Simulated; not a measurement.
# Elastic response of YB4Mo with scattered vacancies (1533 atoms): runs compared

How stiff is YB4Mo with scattered vacancies (1533 atoms)?

Computed with an electronic-structure code: Kohn-Sham DFT, PBE, PAW (set soft_2), plane waves.

**1. The cell as built**

The cell holds 1533 atoms: 256 Y, 1021 B and 256 Mo. Its edges and angles: a = 24.064 Å, b = 23.300 Å, c = 28.784 Å, α = 90.0°, β = 90.0°, γ = 90.0°. It derives from YB4Mo (Pbam, COD entry), repeated 4×2×8. Pbam (COD entry) YB4Mo (cell 6.016, 11.65, 3.598, 90, 90, 90), 4 x 2 x 8 conventional cells, 3 B removed at random; not relaxed, displaced by a Gaussian of 0.02 Å.

Limits known from the start: The main run has no spin polarisation, so any moments at edges, vacancies or dangling bonds can't form in it. Sampling is at Γ alone.

**2. The reference run**

The reference is a single point at the end of the relaxation.

Every strained cell starts from the geometry of this run, and its atoms are relaxed with the cell held.

Its input, with most atom lines left out:

```yaml
crystal:
  lattice:
    - [24.13472, 0.00439, 4.0e-05]
    - [0.00425, 23.31356, -3.0e-05]
    - [5.0e-05, -4.0e-05, 28.91917]
  atoms:
    - { symbol: "Y", position: [0.03159, 0.07474, 0.00036] }
    - { symbol: "Y", position: [0.2183, 0.42509, 2.0e-05] }
    - { symbol: "Y", position: [0.09341, 0.32482, 6.0e-05] }
    - { symbol: "Y", position: [0.15674, 0.17494, 0.00014] }
    - { symbol: B, position: [0.09167, 0.2339, 0.06267] }
    - { symbol: B, position: [0.15839, 0.26595, 0.06262] }
    - { symbol: B, position: [0.03351, 0.48418, 0.0624] }
    [... atom lines 8 to 1533 left out ...]
kpoints:
  mp_grid: { grid: [1, 1, 1] }
hamiltonian:
  xc: pbe
scf:
  occupations: { method: gaussian, width: 0.025 }
output:
  forces: true
  stress: true
  populations: true
  dos:
    method: { smearing: { sigma: 0.15 } }
    de: 0.1
    projected: { site_lists: { B: [B], Mo: [Mo], "Y": ["Y"] } }
  eigenvalues: true
  write_density: true
  write_potential: true
  volumetric_format: npy
```

| Property | Result |
| --- | --- |
| free energy per atom | -1574.7910 eV/atom |
| r.m.s. force component | 0.00226 eV/Å |
| pressure | 0.004854 GPa |

Levels near the Fermi energy are neither full nor empty under the smearing, so no gap is quoted.

**3. The runs**

Each row is one run, on 1 × NVIDIA GB200 with 32 threads of Arm Neoverse V2, shared host. The free energy is the program's total, comparable only between runs with the same functional, potentials and atoms.

```tsv
run	atoms	outcome	ionic steps, all passes	free energy (eV)	time	host memory (GiB)	planned on the GPU (GiB)
Single point at the start	1533	converged	-	-2413966.006	37 s	4.3	152
Cell and atoms relaxed	1533	converged	8	-2414154.631	5.6 min	4.5	-
Single point at the relaxed geometry	1533	converged	-	-2414154.630	100 s	27	154
Volume -3 %	1533	converged	6	-2414144.298	5.6 min	8.6	-
Volume +3 %	1533	converged	6	-2414145.308	6.2 min	9.0	-
Volume -6 %	1533	converged	6	-2414111.091	4.9 min	8.4	-
```

In some runs the program notes that the band table was not solved further than the SCF left it and the SCF threshold is loose for the stress.

**4. Pressure against volume**

Atoms are relaxed at each volume, in the scaled cell.

```tsv
volume change (%)	volume (Å³/atom)	energy change (meV/atom)	pressure (GPa)	largest move on relaxing (Å)	bonds
-6	9.978	28.40	15.03	0.09	7653
-3	10.296	6.74	6.96	0.05	7653
+0	10.614	0.00	0.00	-	7653
+3	10.933	6.08	-5.98	0.05	7653
```

**5. Outcome**

The bulk modulus, from the slope of pressure against ln V over the three points nearest the relaxed volume, is 216 GPa; a quadratic over all points gives a pressure derivative of about 4.2.

Caveats: Strains are finite and relaxations stop at the force tolerance of the input, which can leave moduli too stiff; they are those of a static cell at zero temperature. Volumes are changed with the cell's shape held, so in an anisotropic solid the modulus lies over the one under free hydrostatic load. The program notes that the SCF threshold of the relaxations is loose for the stress. The electron count is odd and the run has no spin polarisation, so levels at the top are partly filled by construction.

The DFT runs together took 25 min of wall time.

[Logs are printed without paths, hosts, clocks, repeated set-up lines and the standing remarks that a program may print on its own settings, such as how far it seeks lower states.]

[Hosts, paths, dates, database ids (printed as entryN), source tags and the programs' standing remarks are cut or masked in the printed files.]
